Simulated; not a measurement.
# Optical response of a layer of SnI2 (model structure), part 2 of 2

Wanted: the polarisability per area and the absorbance of a SnI2 (model structure) sheet. The cell was made here by substitution or stacking, whether or not such a phase is known.

DFT, PBE, plane-wave PAW, default files, scalar-relativistic, independent-particle optical response without local fields.

So far. Step 3 (Ground state and bands): There is a gap, 2.04 eV on the path, so no carriers' term is needed.

### Step 4. Spectrum

The spectrum is a sum over vertical transitions between filled and empty bands at the fixed density, so many empty bands are needed.

This step: DFT, PBE, plane-wave PAW, default files, scalar-relativistic, independent-particle optical response without local fields.

Contents of input.yaml:

```yaml
crystal:
  lattice:
    - [4.5769642946, 0.0, 0.0]
    - [-2.2884821473, 3.9637673513, 0.0]
    - [0.0, 0.0, 18.69]
  atoms:
    - { symbol: I, position: [0.0, 0.0, 0.5987125386] }
    - { symbol: I, position: [0.6666666667, 0.3333333333, 0.4012874614] }
    - { symbol: Sn, position: [0.3333333333, 0.6666666667, 0.5] }
kpoints:
  mp_grid: { grid: [7, 7, 1] }
scf:
  occupations: { method: fixed }
hamiltonian:
  xc: pbe
  pseudopotentials: { kind: paw }
output:
  optics:
    e_range: [0, 10]
    de: 0.05
    sigma: 0.15
    nscf_kmesh: { grid: [12, 12, 1] }
    bands: { spectra_wanted_up_to: 10 }
```

The run is started by

```console
dft run input.yaml --threads 4 --pin off --max-ram 8192MiB --backend cpu --events-out ev --progress --plain --runs-dir out
```

Numbers of over 12 decimals in the logs are rounded to 6 here.

The program printed:

```text
[...]
Crystal: 3 atoms, lattice volume = 339.074 Å³
Basis set: ecut = 420 eV, 6657 PW (Γ)
Bands: 29, of which v1, the nominal top of the filled ones, is band 24 counted from 1 (23 counted from 0)
Symmetry: 12 space group operations
[...]
k-points: 8 of 49
[...]
SCF iter   1: F=—  HF=-21051.620492 eV  |F-HF|=—  |Δ(HF+E_count)|=         —  Δρ=7.19e-4  dr2=6.00e-3  ethr=1.77e-3  ⟨swp⟩=5.1  Hψ=886  notcnv=0  defer=16
[...]
SCF iter   9: F=-21051.620890 eV  HF=-21051.620890 eV  |F-HF|=0.00e0  |Δ(HF+E_count)|=  3.27e-11  Δρ=4.03e-8  dr2=6.77e-12  ethr=1.00e-12  ⟨swp⟩=13.1  Hψ=1334  notcnv=0
SCF 1 converged in 9 iterations: F = -21051.620890 eV  dr2 = 6.77e-12
[...]
output.optics: what the bands over the 58 summed would add to eps1, eps2 and the energy-loss function is held between a lower and an upper bound (11 Lanczos steps). eps1, eps2 and their loss function (loss_summed_bands) are given on every row as the summed bands alone make them. Along an axis, on a row where the two bounds hold the loss function to about 1 % of the greater of itself and 0.5 % of |1/eps|, its cell (loss_completed) is given, with the completed eps1 and eps2 that it is formed of (a cell that is left empty reads nan in the table and null in the record). The two bounds hold it so along every axis on all 201 rows up to 10.000 eV. [rest of the remark cut]
SCF converged after 9 iterations
Free energy (F): -21051.620890 eV
[...]
Internal energy: -21051.620890 eV  (E = F + TS)
E sigma→0 (E₀):  -21051.620890 eV
Fermi energy:    -1.998121 eV
[...]
--- Band table (eV; the first three rows and the last of 8) ---
  k-point 0: bands = [... 20 lower, -3.1438, -2.9678, -2.9678, -2.3849, 0.0530, 0.9215, 0.9215, 3.3775, ... 1 higher]
  k-point 1: bands = [... 20 lower, -3.4083, -3.2730, -2.9145, -2.0477, 0.4835, 0.9975, 1.1093, 3.6556, ... 1 higher]
  k-point 2: bands = [... 20 lower, -3.7755, -3.2280, -2.9743, -2.1922, 0.7279, 1.4289, 1.6611, 3.6288, ... 1 higher]
  k-point 7: bands = [... 20 lower, -4.3381, -3.3670, -3.1745, -2.1051, 1.4077, 1.6058, 1.9387, 4.5880, ... 1 higher]
```

It took 19 s on 4 threads of Intel Xeon Platinum 8488C (Sapphire Rapids), shared host; peak memory 1.1 GiB; 70 s of CPU time.

This step gave:

| Property | Result |
| --- | --- |
| static polarisability along x | 3.747 Å |
| onset (0.5 % absorbance, or the direct gap if higher) | 2.439 eV |
| strongest absorbance peak | 3.903 eV |
| peak absorbance | 21.16 % |
| least direct gap on the mesh | 2.438 eV |
| bands summed | 58 |
| spectra valid up to | 14.22 eV |
| program's estimate of the k-sum error in Im epsilon | 0.09 % |
| electrons in the f-sum | 19.34 |

The absorbance of the free sheet, E ∥ x or y has structure finer than the step of the table below, so its rows give means over 0.5 eV, whole bins alone (the curve runs from 0 to 10 eV). Peaks (eV: height): 3.90: 21.2, 4.65: 14.6, 7.40: 14.0, 9.60: 9.65.

The absorbance of the free sheet, E ∥ x or y by photon energy; means over each step:

photon energy (eV), absorbance of the free sheet, E ∥ x or y (%) and a bar:
```
      2.0        0.0 
      2.5        1.2 ##
      3.0        9.6 ################
      3.5       17.5 #############################
      4.0       18.3 ##############################
      4.5       12.8 #####################
      5.0       10.9 ##################
      5.5        2.3 ####
      6.0        4.2 #######
      6.5        3.0 #####
      7.0        5.4 #########
      7.5       12.3 ####################
      8.0        9.8 ################
      8.5        7.8 #############
      9.0        7.7 #############
      9.5        9.1 ###############
```

Table of Im polarisability per area, E ∥ x or y by photon energy; read off at these points:

photon energy (eV), Im polarisability per area, E ∥ x or y (Å) and a bar:
```
    2.000        0.0 
    2.250        0.0 
    2.500        0.6 ##
    2.750        1.8 #####
    3.000        5.8 ################
    3.250        8.9 ########################
    3.500        9.7 ##########################
    3.750       10.4 ############################
    3.900       11.0 ##############################
    4.000        9.9 ###########################
    4.250        5.2 ##############
    4.500        5.0 ##############
    4.650        5.8 ################
    4.750        5.4 ###############
    5.000        4.3 ############
    5.250        1.7 #####
    5.500        0.4 #
    5.750        0.9 ###
    6.000        1.3 ###
    6.250        0.8 ##
    6.500        0.7 ##
    6.750        0.8 ##
    7.000        1.2 ###
    7.250        2.3 ######
    7.400        3.5 #########
    7.500        3.2 #########
    7.750        2.5 #######
    8.000        2.2 ######
    8.250        1.7 #####
    8.500        1.6 ####
    8.750        1.3 ####
    9.000        1.5 ####
    9.250        1.5 ####
    9.500        1.7 #####
    9.750        1.6 ####
   10.000        1.1 ###
```

Re polarisability per area, E ∥ x or y against photon energy:

```
photon energy (eV)  Re polarisability per area, E ∥ x or y (Å)
              0.00                                        3.75
              0.25                                        3.76
              0.50                                        3.81
              0.75                                        3.88
              1.00                                        4.00
              1.25                                        4.17
              1.50                                        4.40
              1.75                                        4.72
              2.00                                        5.19
              2.25                                        5.98
              2.50                                        7.45
              2.75                                        8.67
              3.00                                        10.3
              3.25                                        6.65
              3.50                                        4.90
              3.75                                        2.06
              4.00                                       -2.61
              4.25                                       -3.04
              4.50                                       -1.06
              4.75                                       -2.78
              5.00                                       -3.29
              5.25                                       -4.01
              5.50                                       -2.12
              5.75                                      -0.619
              6.00                                       -1.11
              6.25                                      -0.663
              6.50                                      -0.229
              6.75                                       0.349
              7.00                                       0.839
              7.25                                        1.56
              7.50                                      -0.366
              7.75                                      -0.653
              8.00                                       -1.09
              8.25                                      -0.916
              8.50                                      -0.978
              8.75                                      -0.800
              9.00                                      -0.581
              9.25                                      -0.649
              9.50                                      -0.786
              9.75                                       -1.26
             10.00                                       -1.21
```

### Step 5. Static response with local fields

A static field by perturbation theory: the induced potential is included, and the Born charges come with it.

This step: DFT, PBE, plane-wave PAW, default files, scalar-relativistic, static field response by perturbation theory with local fields.

input.yaml, the sections that differ from step 4:

```yaml
crystal:
  lattice:
    - [4.5769642946, 0.0, 0.0]
    - [-2.2884821473, 3.9637673513, 0.0]
    - [0.0, 0.0, 18.69]
  atoms:
    - { symbol: I, position: [0.0, 0.0, 0.5987125386] }
    - { symbol: I, position: [0.6666666667, 0.3333333333, 0.4012874614] }
    - { symbol: Sn, position: [0.3333333333, 0.6666666667, 0.5] }
  periodic: [true, true, false]
dielectric: {}
# kpoints, scf, hamiltonian: as in step 4
# output: removed
```

The program printed:

```text
[...]
Warning: crystal.symmetry: narrowed to the stabiliser of the run's FFT grids — unitary ops 12 → 6. A dielectric: run reduces its k-points by its symmetry operations and, unless it solves one direction alone, fills in the field directions that it does not solve by them, which is exact only for operations that map its FFT grids onto themselves: under any other, a row that it fills in would bear another direction's share of the grids' error, or an atom's Born charges a like atom's. Excluded: 6 operations. The run can therefore solve more perturbations, solve them on more k-points, or both, and cost more. [rest of the remark cut]
[...]
Crystal: 3 atoms, lattice volume = 565.664 Å³
Basis set: ecut = 420 eV, 11151 PW (Γ), exchange–correlation on 64×64×432 points (8 copies of the dense FFT grid, shifted against one another)
Bands: 29, of which v1, the nominal top of the filled ones, is band 24 counted from 1 (23 counted from 0)
Symmetry: 12 space group operations
k-points: 16 of 49 (irreducible under 2 space group operations, time reversal used)
[...]
SCF iter   1: F=—  HF=-21051.623784 eV  |F-HF|=—  |Δ(HF+E_count)|=         —  Δρ=5.80e-4  dr2=7.53e-3  ethr=1.77e-3  ⟨swp⟩=6.2  Hψ=2142  notcnv=0  defer=38
[...]
SCF iter   9: F=-21051.620865 eV  HF=-21051.620865 eV  |F-HF|=1.52e-9  |Δ(HF+E_count)|=   3.63e-9  Δρ=7.14e-8  dr2=2.37e-11  ethr=1.00e-12  ⟨swp⟩=20.8  Hψ=3286  notcnv=0
SCF 1 converged in 9 iterations: F = -21051.620865 eV  dr2 = 2.37e-11
[...]
DFPT response loops at Γ: preconditioner auto → none (the input reference at scf.mixing.eps_inf says where Resta's filter doesn't serve); β = 0.50; Broyden in place of MSR1
── the response to a field inside a basis, on 8×8×1 k-points: an SCF that follows is theirs, and a resumed run solves both again ──
Bands: 25, of which v1, the nominal top of the filled ones, is band 24 counted from 1 (23 counted from 0)
k-points: 20 of 64 (irreducible under 2 space group operations, time reversal used)
[...]
Eigensolver: Dense (20 Hₖ)
SCF iter   1: F=—  HF=-21051.609954 eV  |F-HF|=—  |Δ(HF+E_count)|=         —  Δρ=2.76e-5  dr2=1.71e-6  ethr=1.00e-1
[...]
SCF iter   4: F=-21051.609959 eV  HF=-21051.609959 eV  |F-HF|=1.09e-8  |Δ(HF+E_count)|=   9.54e-9  Δρ=7.43e-7  dr2=2.89e-9  ethr=3.42e-10
SCF 1 converged in 4 iterations: F = -21051.609959 eV  dr2 = 2.89e-9
[...]
SCF converged after 9 iterations
Free energy (F): -21051.620865 eV
[...]
Internal energy: -21051.620865 eV  (E = F + TS)
E sigma→0 (E₀):  -21051.620865 eV
Fermi energy:    -6.012443 eV
[...]
--- Band table (eV; the first three rows and the last of 16) ---
  k-point 0: bands = [... 20 lower, -7.1582, -6.9821, -6.9821, -6.3992, -3.9613, -3.0929, -3.0929, -0.6014, ... 1 higher]
  k-point 1: bands = [... 20 lower, -7.4226, -7.2873, -6.9288, -6.0621, -3.5308, -3.0168, -2.9050, -0.3667, ... 1 higher]
  k-point 2: bands = [... 20 lower, -7.7898, -7.2423, -6.9886, -6.2066, -3.2865, -2.5855, -2.3532, -0.3876, ... 1 higher]
  k-point 15: bands = [... 20 lower, -7.9550, -7.3459, -7.1056, -6.1808, -2.8821, -2.5610, -2.2309, -0.2621, ... 1 higher]
--- Dielectric response (ions clamped): 3 representative field directions + reference, inside a basis on a mesh of 64 k-points (Σ response iterations 18) ---
  ε∞ (high-frequency dielectric tensor):
        2.345397    -0.000000     0.000000
       -0.000000     2.345397     0.000000
        0.000000     0.000000     1.180938
  α∞ (the layer's polarisability for a field applied outside it; Å, Gaussian; ε∞ is over the cell's 31.180 Å):
        3.338206    -0.000000     0.000000
       -0.000000     3.338206     0.000000
        0.000000     0.000000     0.448943
  Born effective charges Z* (e; rows j = field, columns β = displacement):
    site 0:
        -2.17638    0.00000    0.00000
         0.00000   -2.17638   -0.00000
         0.00000   -0.00000   -0.18186
    site 1:
        -2.17638    0.00000    0.00000
         0.00000   -2.17638   -0.00000
         0.00000   -0.00000   -0.18186
    site 2:
         4.35276   -0.00000   -0.00000
        -0.00000    4.35276    0.00000
        -0.00000    0.00000    0.36372
  Z* charge neutrality: 2.618e-3 e pre-enforcement
  solved inside a basis spanned on kpoints, on 8×8×1 k-points, its susceptibility summed on 12×12×1: ε∞ is read to err by 6.0e-3, Z* by 1.9e-2 e (field_mesh: kpoints solves on kpoints); Z* is corrected for what the basis lacks
```

Elapsed: 52 s, on 4 threads; peak memory 2 GiB; 3.2 min of CPU time.

Numbers from this step:

* static polarisability along x: 3.338 Å

Polarisability per area with local fields (Å):

```
3.34 0.00 0.00
0.00 3.34 0.00
0.00 0.00 0.45
```

Diagonal elements. Born, by row:

```
atom  Z*xx (e)  Z*yy (e)  Z*zz (e)
  I1    -2.176    -2.176    -0.182
  I2    -2.176    -2.176    -0.182
 Sn3     4.353     4.353     0.364
```

The principal values of the polarisability per area with local fields are 0.45, 3.34 and 3.34 Å.

### Step 6. Summary of results

```yaml
gap_on_the_path: 2.04 eV
least_direct_gap_on_the_path: 2.43 eV
static_polarisability_along_x: 3.75 Å
onset_0p5_absorbance_or_the_direct_gap_if_higher: 2.44 eV
strongest_absorbance_peak: 3.90 eV
peak_absorbance: 21.2 %
static_polarisability_along_x_static_response_with_local_fields: 3.34 Å
```

What this shows: At this level (PBE, independent particles) the SnI2 sheet has a static in-plane polarisability of 3.75 Å (3.34 Å with local fields) and absorbs 0.0 % of green light at normal incidence. The gap is indirect (2.04 eV), so absorption without phonons can begin only at the direct gap of 2.43 eV. In the base run the highest peak of the absorbance is 21.2 % of normally incident light, at 3.90 eV (E ∥ x, up to 10 eV). With local fields and the functional's kernel the static response is 3.34 against 3.75 for independent particles (-11 %). In the base spectrum excitons and phonon-assisted transitions are missing, and so are local fields; PBE gaps are as a rule too small, which pulls the onset down and the polarisability up. In the base run ε includes the program's bounded estimate of what the bands above those summed add. Spin-orbit coupling is left out although heavy atoms are present. In the base run the cell is 18.7 Å high, and the in-plane polarisability is (ε − 1) times that height over 4π; a run in another cell uses its own height.

[Logs are printed without paths, hosts, clocks, repeated set-up lines and the standing remarks that a program may print on its own settings, such as how far it seeks lower states.]

[Hosts, paths, dates, database ids (printed as entryN), source tags and the programs' standing remarks are cut or masked in the printed files.]
